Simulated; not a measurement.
# NaNbO3 (Lueshite): band gap by G0W0 on LDA, part 2 of 2

How far does one-shot GW move the LDA gap of NaNbO3 (Lueshite)?

LDA, then G0W0 on it, plane waves, PAW. Known limits of the many-body steps: finite bands, screening cutoff and k mesh; no spin-orbit coupling in G0W0.

So far. Step 2 (The LDA band structure): Over mesh and path the gap is 2.723 eV, from k = (0.500, 0.000, 0.500) to k = Γ, and equal within 1 meV to the least direct gap at k = Γ.

In doubt: masses and optical values from hybrid runs of this build are listed as unsure (in some of the runs), which bears on the screening that GW takes from such a start.

## (3) G0W0 on the 4×4×4 mesh

G0W0 replaces the xc potential by a self-energy built once from the orbitals of the start. Levels are corrected in the window of bands that the input names, at points of the mesh.

This step: G0W0 on LDA, plane waves, PAW.

input.yaml reads:

```yaml
crystal:
  lattice:
    - [2.7428292764, 1.5835732211, 4.576709489]
    - [-2.7428292764, 1.5835732211, 4.576709489]
    - [0.0, -3.1671464421, 4.576709489]
  atoms:
    - { symbol: Na, position: [0.0019519153, 0.0019519153, 0.0019519153] }
    - { symbol: Na, position: [0.5019519153, 0.5019519153, 0.5019519153] }
    - { symbol: Nb, position: [0.7394924672, 0.7394924672, 0.7394924672] }
    - { symbol: Nb, position: [0.2394924672, 0.2394924672, 0.2394924672] }
    - { symbol: O, position: [0.9705623908, 0.4124732411, 0.5405199856] }
    - { symbol: O, position: [0.4124732411, 0.5405199856, 0.9705623908] }
    - { symbol: O, position: [0.5405199856, 0.9705623908, 0.4124732411] }
    - { symbol: O, position: [0.9124732411, 0.4705623908, 0.0405199856] }
    - { symbol: O, position: [0.0405199856, 0.9124732411, 0.4705623908] }
    - { symbol: O, position: [0.4705623908, 0.0405199856, 0.9124732411] }
kpoints:
  mp_grid: { grid: [4, 4, 4] }
hamiltonian:
  xc: lda
scf:
  occupations: { method: fixed }
gw:
  n_empty_bands: 654
  ecut_chi: 180.0
  qp_bands: [v3, c3]
  qp_kpoints: band_edges
  screening: { model: contour_deformation }
```

The run is started by

```bash
dft run input.yaml --threads 3 --pin off --max-ram 92160MiB --backend cuda --events-out ev --progress --plain --runs-dir out --devices 1 --max-vram 13GiB  # rebuilt from the run's record
```

Numbers of over 12 decimals in the logs are rounded to 6 here.

The log of the run:

```text
GPUs: using 1 of 1 available (devices: 1).
[...]
GPU FFT provider: cuFFT
GPU libraries: cuBLAS 13.8.2, cuFFT 12.4.0, cuSOLVER 12.3.4
Crystal: 10 atoms, lattice volume = 119.273 Å³
Basis set: ecut = 420 eV, 2331 PW (Γ)
Bands: 50, of which v1, the nominal top of the filled ones, is band 40 counted from 1 (39 counted from 0)
Symmetry: 6 space group operations
[...]
k-points: 13 of 64 (time reversal used)
[...]
GPU buffer pool allocated for 64000 grid points (all kernels)
[...]
SCF iter   1: F=—  HF=-15160.663915 eV  |F-HF|=—  |Δ(HF+E_count)|=         —  Δρ=1.90e-2  dr2=3.89e-1  ethr=1.77e-3  ⟨swp⟩=5.0  Hψ=2265  notcnv=0  defer=98
[...]
SCF iter   7: F=-15160.569184 eV  HF=-15160.569184 eV  |F-HF|=1.04e-8  |Δ(HF+E_count)|=   3.72e-7  Δρ=5.41e-6  dr2=4.31e-8  ethr=1.25e-10  ⟨swp⟩=8.1  Hψ=2650  notcnv=0
SCF 1 converged in 7 iterations: F = -15160.569184 eV  dr2 = 4.31e-8
[...]
NSCF: frozen V_eff on 13 k-points
the band table was solved once the SCF had ended and its energy, with any forces and stress, was formed, with the checks that follow a solve (2391 applications of the Hamiltonian). They found nothing against the state; the energy, forces and stress were not computed again (output.eigenvalues in the input reference)
[...]
G₀W₀ screening: q 1/13
[... further progress lines ...]
[...]
SCF converged after 7 iterations
Free energy (F): -15160.569184 eV
[...]
Internal energy: -15160.569184 eV  (E = F + TS)
E sigma→0 (E₀):  -15160.569184 eV
Fermi energy:    6.995906 eV
[...]
--- Band table (eV; the first three rows and the last of 13) ---
  k-point 0: bands = [... 36 lower, 6.1984, 6.8897, 6.9958, 6.9958, 9.7189, 9.7189, 10.0764, 12.3634, ... 6 higher]
  k-point 1: bands = [... 36 lower, 6.2442, 6.7565, 6.8516, 6.8815, 10.0265, 10.2005, 10.4102, 11.9649, ... 6 higher]
  k-point 2: bands = [... 36 lower, 6.4624, 6.4624, 6.5718, 6.5718, 10.8468, 10.8468, 11.3444, 11.3444, ... 6 higher]
  k-point 12: bands = [... 36 lower, 6.3502, 6.3502, 6.5219, 6.5219, 11.1451, 11.1451, 11.4269, 11.4269, ... 6 higher]
--- G₀W₀: contour deformation, 7 samples at zero and on the imaginary axis and 2 off it, 64 q-points, 654 empty bands' worth ---
  eigenvalues of the whole cell's RPA ε∞ on this k-mesh (on a slab, of 1 + 4πα/V) = 5.0287, 5.3040, 5.3040; static W/v taken at q = 0 is 0.191864
  bands read: the sum over 694 bands ends inside a degenerate multiplet in 2 slots, whose members it reads at an even weight; the widest, k=0: bands 694 to 695 (counted from 1) at 1/2 each
  gw.qp_kpoints: band_edges: 13 of 13 stored k-points solved, in 1 pass; an edge of the gap read off the rows below is read off those points alone
    ik  band        ε_KS         Σx   Σc(E_QP)       V_xc       Z   E_QP_lin       E_QP  E_QP is
     0    38      6.8897   -25.7720     4.4275   -20.8400  0.7208     6.3804     6.3853  root
     0    39      6.9958   -25.7105     4.3768   -20.8410  0.7200     6.4984     6.5030  root
     0    40      6.9958   -25.7105     4.3768   -20.8410  0.7200     6.4984     6.5030  root
     0    41      9.7189   -13.5241    -4.7908   -19.3919  0.7735    10.8115    10.7958  root
     0    42      9.7189   -13.5241    -4.7908   -19.3919  0.7735    10.8115    10.7958  root
     0    43     10.0764   -13.9302    -4.7588   -19.7493  0.7675    11.1531    11.1367  root
     1    38      6.7565   -25.6063     4.3992   -20.7016  0.7193     6.2461     6.2511  root
     1    39      6.8516   -25.6032     4.3947   -20.7051  0.7190     6.3434     6.3483  root
     1    40      6.8815   -25.7026     4.4076   -20.7910  0.7192     6.3727     6.3775  root
     1    41     10.0265   -13.5676    -4.9601   -19.6154  0.7707    11.1313    11.1141  root
     1    42     10.2005   -13.7617    -4.9062   -19.7604  0.7671    11.3108    11.2930  root
     1    43     10.4102   -13.8296    -5.0018   -19.9282  0.7639    11.5258    11.5068  root
     2    38      6.4624   -25.3571     4.4293   -20.4043  0.7168     5.9334     5.9390  root
     2    39      6.5718   -25.4061     4.4207   -20.4709  0.7164     6.0520     6.0573  root
     2    40      6.5718   -25.4061     4.4207   -20.4709  0.7164     6.0520     6.0573  root
     2    41     10.8468   -13.8061    -5.2419   -20.1546  0.7587    11.9749    11.9534  root
     2    42     10.8468   -13.8061    -5.2419   -20.1546  0.7587    11.9749    11.9534  root
     2    43     11.3444   -14.0523    -5.3502   -20.5268  0.7493    12.4941    12.4686  root
     3    38      6.5716   -25.2714     4.3834   -20.3749  0.7173     6.0531     6.0585  root
     3    39      6.5921   -25.4791     4.4398   -20.5189  0.7178     6.0662     6.0716  root
     3    40      6.9809   -25.7649     4.4118   -20.8550  0.7195     6.4781     6.4828  root
     3    41      9.8235   -13.7064    -4.7843   -19.5645  0.7718    10.9132    10.8973  root
     3    42     10.6738   -14.2787    -5.0046   -20.3790  0.7579    11.7895    11.7695  root
     3    43     10.7340   -14.2776    -4.9575   -20.3318  0.7571    11.8510    11.8307  root
     4    38      6.2205   -25.0174     4.4105   -20.0799  0.7147     5.6875     5.6935  root
     4    39      6.3048   -25.5246     4.3455   -20.6672  0.7205     5.7875     5.7928  root
     4    40      6.8542   -25.7008     4.4209   -20.7729  0.7189     6.3423     6.3472  root
     4    41     10.1312   -13.6922    -4.9966   -19.7884  0.7689    11.2486    11.2307  root
     4    42     11.1245   -14.4288    -5.1614   -20.7043  0.7508    12.2618    12.2386  root
     4    43     11.3595   -14.5748    -5.2641   -20.9585  0.7457    12.5043    12.4790  root
     5    38      6.4846   -25.3919     4.4216   -20.4480  0.7175     5.9567     5.9623  root
     5    39      6.5355   -25.3351     4.4140   -20.4050  0.7165     6.0141     6.0195  root
     5    40      6.6892   -25.4524     4.4115   -20.5283  0.7175     6.1714     6.1766  root
     5    41     10.5095   -14.2769    -4.9106   -20.2760  0.7608    11.6166    11.5978  root
     5    42     10.8359   -14.2645    -5.0973   -20.4673  0.7554    11.9628    11.9415  root
     5    43     10.9582   -13.9786    -5.2268   -20.3205  0.7558    12.0959    12.0734  root
     6    38      6.0030   -25.1599     4.0096   -20.6582  0.7232     5.5060     5.5109  root
     6    39      6.3157   -26.3213     4.3280   -21.4814  0.7268     5.7990     5.8039  root
     6    40      6.9959   -25.8172     4.4216   -20.8973  0.7194     6.4929     6.4976  root
     6    41      9.8498   -13.7361    -4.8180   -19.6320  0.7714    10.9439    10.9276  root
[...]
11    38      6.1051   -26.2608     4.3123   -21.4124  0.7296     5.5636     5.5690  root
    11    39      6.5832   -25.3379     4.4192   -20.3997  0.7171     6.0587     6.0642  root
    11    40      6.5832   -25.3379     4.4192   -20.3997  0.7171     6.0587     6.0642  root
    11    41     10.6701   -14.3495    -4.9951   -20.4435  0.7578    11.7890    11.7690  root
    11    42     10.6701   -14.3495    -4.9951   -20.4435  0.7578    11.7890    11.7690  root
    11    43     11.6154   -14.8490    -5.3588   -21.3425  0.7398    12.7783    12.7501  root
    12    38      6.3502   -25.2268     4.4595   -20.2337  0.7156     5.8107     5.8167  root
    12    39      6.5219   -25.4658     4.4869   -20.4484  0.7164     5.9856     5.9914  root
    12    40      6.5219   -25.4658     4.4869   -20.4484  0.7164     5.9856     5.9914  root
    12    41     11.1451   -13.3957    -5.4410   -19.9445  0.7550    12.2765    12.2529  root
    12    42     11.1451   -13.3957    -5.4410   -19.9445  0.7550    12.2765    12.2529  root
    12    43     11.4269   -14.3813    -5.4139   -20.9322  0.7455    12.5910    12.5640  root
```

Elapsed: 63 s, on 1 × NVIDIA H100 80GB HBM3 (shared by 6 runs) with 3 threads of AMD EPYC 7R13 (Zen 3), shared host; peak memory 2.5 GiB.

This step gave:

```yaml
bands_summed: 694
rpa_eps_infinity_on_this_mesh_eigenvalues: 5.029, 5.304, 5.304
plane_waves_in_the_screening_matrix: 647
q_points_in_the_mesh: 64
g0w0_gap_over_the_corrected_points: 4.293 eV
k_of_the_valence_top: 0, 0, 0
k_of_the_conduction_bottom: 0, 0, 0
starting_gap_on_the_mesh: 2.723 eV
z_at_the_valence_top: 0.7200
z_at_the_conduction_bottom: 0.7735
least_direct_g0w0_gap_over_the_corrected_points: 4.293 eV
```

Over all 13 irreducible mesh points the G0W0 gap is 4.293 eV, direct, at k = Γ. The LDA gap of this run on the mesh is 2.723 eV. The two states that bound the G0W0 gap lie that far apart at the start, so the correction of the gap is 4.293 − 2.723 = +1.570 eV. The start of this run differs from the step before in mesh (6×6×6 and 4×4×4).

Labels follow the order of the start: v1 is the top filled band, c1 the lowest empty one; levels that stay degenerate share a row, the window can cut a multiplet, doubted levels are not marked in this list, bands outside the window were not corrected, and the list may be a part of the corrected levels. Levels before and after the correction, in eV, zero at the valence-band top of each column:

```tsv
	conduction bottom	valence top
Kohn-Sham	2.72	0.00
G0W0	4.29	0.00
```

```tsv
	level	occupation	energy (eV)
Kohn-Sham	Γ v3	2	-0.106
Kohn-Sham	Γ v2-v1	2	0.000
Kohn-Sham	Γ c1-c2	0	2.723
Kohn-Sham	Γ c3	0	3.080
G0W0	Γ v3	2	-0.118
G0W0	Γ v2-v1	2	0.000
G0W0	Γ c1-c2	0	4.293
G0W0	Γ c3	0	4.634
```

The parts of the quasiparticle energy for the two states that bound the G0W0 gap, in eV on the run's own scale (QP = start + Σx + Σc − Vxc, with Σc at the quasiparticle energy):

```tsv
edge	k	band	start	Σx	Σc	Vxc	Z	QP
valence top	Γ	39	6.996	−25.710	4.377	−20.841	0.720	6.503
conduction bottom	Γ	41	9.719	−13.524	−4.791	−19.392	0.773	10.796
```

## (4) Spin-orbit coupling

This run has two-component orbitals with spin-orbit coupling.

This step: DFT, LDA with spin-orbit coupling, plane waves, PAW.

input.yaml, the sections that differ from step 3:

```yaml
kpoints:
  mp_grid: { grid: [6, 6, 6] }
  band_path:
    path:
      - [0.0, 0.0, 0.0]
      - [0.5, 0.5, 0.5]
      - [0.75351947, 0.24648053, 0.5]
      - [0.5, -0.24648053, 0.24648053]
      - [0.5, 0.0, 0.0]
      - [0.37324027, -0.37324027, 0.0]
      - [0.62675973, 0.0, 0.37324027]
      - [0.5, 0.0, 0.5]
    npoints: 1
scf:
  occupations: { method: fixed }
  n_extra_bands: 14
magnetization:
  noncollinear: true
  spin_orbit: true
output:
  eigenvalues: true
# crystal, hamiltonian: as in step 3
# gw: removed
```

The log of the run:

```text
[...]
GPUs: using 1 of 1 available (devices: 1).
[...]
non-collinear run that drives no moment, with spin-orbit: no starting moment large enough to seed its density (crystal.atoms[].spin), no starting occupations that ask for one, no magnetisation constraint and no magnetic field, so the semilocal B_xc is pinned to zero
[...]
GPU FFT provider: cuFFT
GPU libraries: cuBLAS 13.8.2, cuFFT 12.4.0, cuSOLVER 12.3.4
Crystal: 10 atoms, lattice volume = 119.273 Å³
Basis set: ecut = 420 eV, 2331 PW (Γ)
Bands: 94, of which v1, the nominal top of the filled ones, is band 80 counted from 1 (79 counted from 0)
Symmetry: 6 space group operations + 6 with time reversal
[...]
k-points: 32 of 216 (time reversal used)
Projection manifold: j_resolved (fully-relativistic pseudo-atomic orbitals)
[...]
GPU buffer pool allocated for 64000 grid points (all kernels)
[...]
SCF iter   1: F=—  HF=-15165.317178 eV  |F-HF|=—  |Δ(HF+E_count)|=         —  Δρ=8.43e-2  dr2=8.68e0  dr2_m=0.00e0 (ungated)  ethr=3.10e-3  |M|=0.00e0 ∫|m|=0.00e0 μB  |m|>n=0.0e0 m-floor=0.0e0 τ_xc=0.0e0  β_m=0.30  ⟨swp⟩=4.8  Hψ=12675  notcnv=0  defer=276
[...]
spin=Noncollinear: Resta preconditioning applied to the charge; magnetization (m_x, m_y, m_z) channels mix plain (no charge-response kernel on spin).
SCF iter   2: F=—  HF=-15163.482859 eV  |F-HF|=—  |Δ(HF+E_count)|=    1.83e0  Δρ=5.18e-2  dr2=2.61e0  dr2_m=0.00e0 (ungated)  ethr=3.10e-3  |M|=0.00e0 ∫|m|=0.00e0 μB  |m|>n=0.0e0 m-floor=0.0e0 τ_xc=0.0e0  β_m=0.44  ⟨swp⟩=2.0  Hψ=5598  notcnv=0  defer=258
[...]
SCF iter   8: F=-15162.551022 eV  HF=-15162.551022 eV  |F-HF|=1.14e-8  |Δ(HF+E_count)|=   1.56e-6  Δρ=7.33e-6  dr2=3.99e-8  dr2_m=0.00e0 (ungated)  ethr=1.25e-10  |M|=0.00e0 ∫|m|=0.00e0 μB  |m|>n=0.0e0 m-floor=0.0e0 τ_xc=0.0e0  ⟨swp⟩=8.9  Hψ=13549  notcnv=0
SCF 1 converged in 8 iterations: F = -15162.551022 eV  dr2 = 3.99e-8
[...]
SCF converged after 8 iterations
Magnetization: |M| = 0.0000 μB,  M = (+0.0000, +0.0000, +0.0000) μB
Absolute magnetization: 0.0000 μB (∫|m|)
  site 0: m = (+0.0000, +0.0000, +0.0000) μB, |m| = 0.0000 μB  (R = 1.00 Å)
  site 1: m = (+0.0000, +0.0000, +0.0000) μB, |m| = 0.0000 μB  (R = 1.00 Å)
  site 2: m = (+0.0000, +0.0000, +0.0000) μB, |m| = 0.0000 μB  (R = 0.78 Å)
  site 3: m = (+0.0000, +0.0000, +0.0000) μB, |m| = 0.0000 μB  (R = 0.78 Å)
  site 4: m = (+0.0000, +0.0000, +0.0000) μB, |m| = 0.0000 μB  (R = 0.78 Å)
  site 5: m = (+0.0000, +0.0000, +0.0000) μB, |m| = 0.0000 μB  (R = 0.78 Å)
  site 6: m = (+0.0000, +0.0000, +0.0000) μB, |m| = 0.0000 μB  (R = 0.78 Å)
  site 7: m = (+0.0000, +0.0000, +0.0000) μB, |m| = 0.0000 μB  (R = 0.78 Å)
  site 8: m = (+0.0000, +0.0000, +0.0000) μB, |m| = 0.0000 μB  (R = 0.78 Å)
  site 9: m = (+0.0000, +0.0000, +0.0000) μB, |m| = 0.0000 μB  (R = 0.78 Å)
Free energy (F): -15162.551022 eV
[...]
Internal energy: -15162.551022 eV  (E = F + TS)
E sigma→0 (E₀):  -15162.551022 eV
Fermi energy:    7.002652 eV
[...]
--- Band table (eV; the first three rows and the last of 32) ---
  k-point 0: bands = [... 76 lower, 6.9905, 6.9905, 7.0027, 7.0027, 9.6974, 9.6974, 9.7346, 9.7346, ... 10 higher]
  k-point 1: bands = [... 76 lower, 6.9257, 6.9306, 6.9436, 6.9526, 9.8353, 9.8898, 9.9457, 9.9545, ... 10 higher]
  k-point 2: bands = [... 76 lower, 6.7376, 6.7387, 6.7830, 6.7967, 10.1897, 10.2921, 10.5210, 10.5463, ... 10 higher]
  k-point 31: bands = [... 76 lower, 6.5223, 6.5223, 6.5223, 6.5223, 11.1371, 11.1371, 11.1371, 11.1371, ... 10 higher]
```

The job ended after 12 s (1 × NVIDIA H100 80GB HBM3 (shared by 6 runs) with 3 threads; peak memory 1 GiB; 23 s of CPU time).

This step gave:

```yaml
gap: 2.695 eV
valence_top_at: Γ
conduction_bottom_at: Γ
least_direct_gap: 2.695 eV
```

Over mesh and listed points the gap is 2.695 eV, direct, at k = Γ. LDA+SOC against LDA: 2.695 − 2.723 = −0.028 eV. Mesh, set of files and cutoff are the same, but the valence top lies at another k point, so this need not be the shift of one pair of states. The spin-orbit run sees mesh and listed points alone, so its gap is an upper bound: the coupling can move an edge off these points, the more so as this crystal has no centre of inversion, and the change over the zone, its sign included where it is small, is not known.

## (5) Side by side

Each gap is the least one over the points named; times are wall times on shared hosts, not benchmarks. A G0W0 time includes the run's own self-consistent start. Runs with listed points see these and the mesh alone, so an edge that moves elsewhere is missed. Rows marked * are further runs, not shown as steps, whose inputs differ from the G0W0 step on the same start in the columns given; solver thresholds can differ too.

```tsv
level	mesh	files, cutoff	bands summed, screening	points	gap (eV)	valence top	conduction bottom	least direct gap (eV)	time
LDA	6×6×6	soft_2 PAW, 420 eV	-	mesh and path	2.723	(0.500, 0.000, 0.500)	Γ	2.724	8.6 s
LDA+SOC	6×6×6	soft_2 PAW, 420 eV	-	mesh and listed points	2.695	Γ	Γ	2.695	12 s
G0W0@LDA*	4×4×4	soft_2 PAW, 420 eV	147, 54 eV	all 13 irreducible mesh points	4.368	Γ	Γ	4.368	19 s
G0W0@LDA*	4×4×4	soft_2 PAW, 420 eV	343, 108 eV	all 13 irreducible mesh points	4.241	Γ	Γ	4.241	31 s
G0W0@LDA	4×4×4	soft_2 PAW, 420 eV	694, 180 eV	all 13 irreducible mesh points	4.293	Γ	Γ	4.293	63 s
G0W0@LDA*	2×2×2	soft_2 PAW, 420 eV	343, 108 eV	all 4 irreducible mesh points	4.202	Γ	Γ	4.202	9.4 s
G0W0@LDA*	4×4×4	soft_2 PAW, 420 eV	694, 180 eV, plasmon pole	all 13 irreducible mesh points	4.306	Γ	Γ	4.306	2 min
```

## (6) Summary of results

```
LDA gap over mesh and path                       : 2.723 eV, from k = (0.500, 0.000, 0.500) to k = Γ, and equal within 1 meV to the least direct gap at k = Γ
G0W0@LDA gap over all 13 irreducible mesh points : 4.293 eV, direct, at k = Γ
LDA+SOC gap over mesh and listed points          : 2.695 eV
GW settings                                      : 4×4×4 mesh, 654 empty bands, screening to 180 eV
known limits                                     : finite bands, screening cutoff and k mesh; no spin-orbit coupling in G0W0
```

**Reading.** Over all 13 irreducible mesh points the G0W0 gap is 4.293 eV, direct, at k = Γ. The LDA gap of this run on the mesh is 2.723 eV. The two states that bound the G0W0 gap lie that far apart at the start, so the correction of the gap is 4.293 − 2.723 = +1.570 eV. The valence state moves by 6.503 − 6.996 = −0.493 eV and the conduction state by 10.796 − 9.719 = +1.077 eV, on the run's own scale; with 147 bands the edge states move by +0.004 and +1.649 eV, so the split between the edges depends on the bands and cutoff. Both edges that LDA shows over mesh and path lie at k points where levels were corrected. G0W0 has the valence top at another k point than that. Levels at other points were not corrected, so a lower G0W0 gap elsewhere in the zone is not ruled out. From 147 bands and 54 eV to 694 bands and 180 eV the gap moves by 4.293 − 4.368 = −0.075 eV (rung by rung 4.368, 4.241, 4.293 eV); bands and screening cutoff rise together, so their parts are not told apart. The gap turns back along the series (4.368, 4.241, 4.293 eV), so no line is drawn and the limit is not known. With the 2×2×2 mesh in place of the 4×4×4 mesh and all else as in the G0W0@LDA row with 343 bands, the gap differs by 4.202 − 4.241 = −0.039 eV, and that of the start by 2.691 − 2.723 = −0.032 eV. With the plasmon pole model in place of the contour deformation model and all else as in the G0W0@LDA row with 694 bands, the gap differs by 4.306 − 4.293 = +0.013 eV. G0W0 on other starts in this series, not shown as steps and not all at these settings: 4.706 eV on HSE06 (4×4×4, soft_2 PAW, 694 bands, 180 eV) and 4.947 eV on PBE0 (4×4×4, soft_2 PAW, 694 bands, 180 eV). LDA+SOC against LDA: 2.695 − 2.723 = −0.028 eV. Mesh, set of files and cutoff are the same, but the valence top lies at another k point, so this need not be the shift of one pair of states. The spin-orbit run sees mesh and listed points alone, so its gap is an upper bound: the coupling can move an edge off these points, the more so as this crystal has no centre of inversion, and the change over the zone, its sign included where it is small, is not known. What spin-orbit coupling does to the G0W0 levels was not computed, so no sum with the G0W0 gap is formed. The G0W0 runs are scalar-relativistic. G0W0@LDA runs of this series with other atomic data on the same mesh, not shown as steps, give 4.326 eV (hard PAW, 930 eV, 1009 bands, screening to 234 eV); where bands and cutoffs differ too, the part of the files is not isolated.

[Paths, hosts, dates, memory and timing lines, banners, echoed tables and standing remarks are left out of the program output.]

[Logs are printed without paths, hosts, clocks, repeated set-up lines and the standing remarks that a program may print on its own settings, such as how far it seeks lower states.]

[Runs of the session that timed out or met a known fault of the program may be left out.]

[Cells called generated may have been cut or substituted from an entry of the Crystallography Open Database or the Materials Project.]

[Hosts, paths, dates, database ids (printed as entryN), source tags and the programs' standing remarks are cut or masked in the printed files.]

[Where an RPA ε∞ is given, it is that of the G0W0 mesh and is not shown converged in it. Names of k-points follow the symmetry that the program found, which can be lower than the space group named. Band edges on a path are those of the sampled points; other points can move an edge, and change direct to indirect where valleys lie close.]

[Hybrid gaps are those of their k-mesh and are not shown converged in it.]
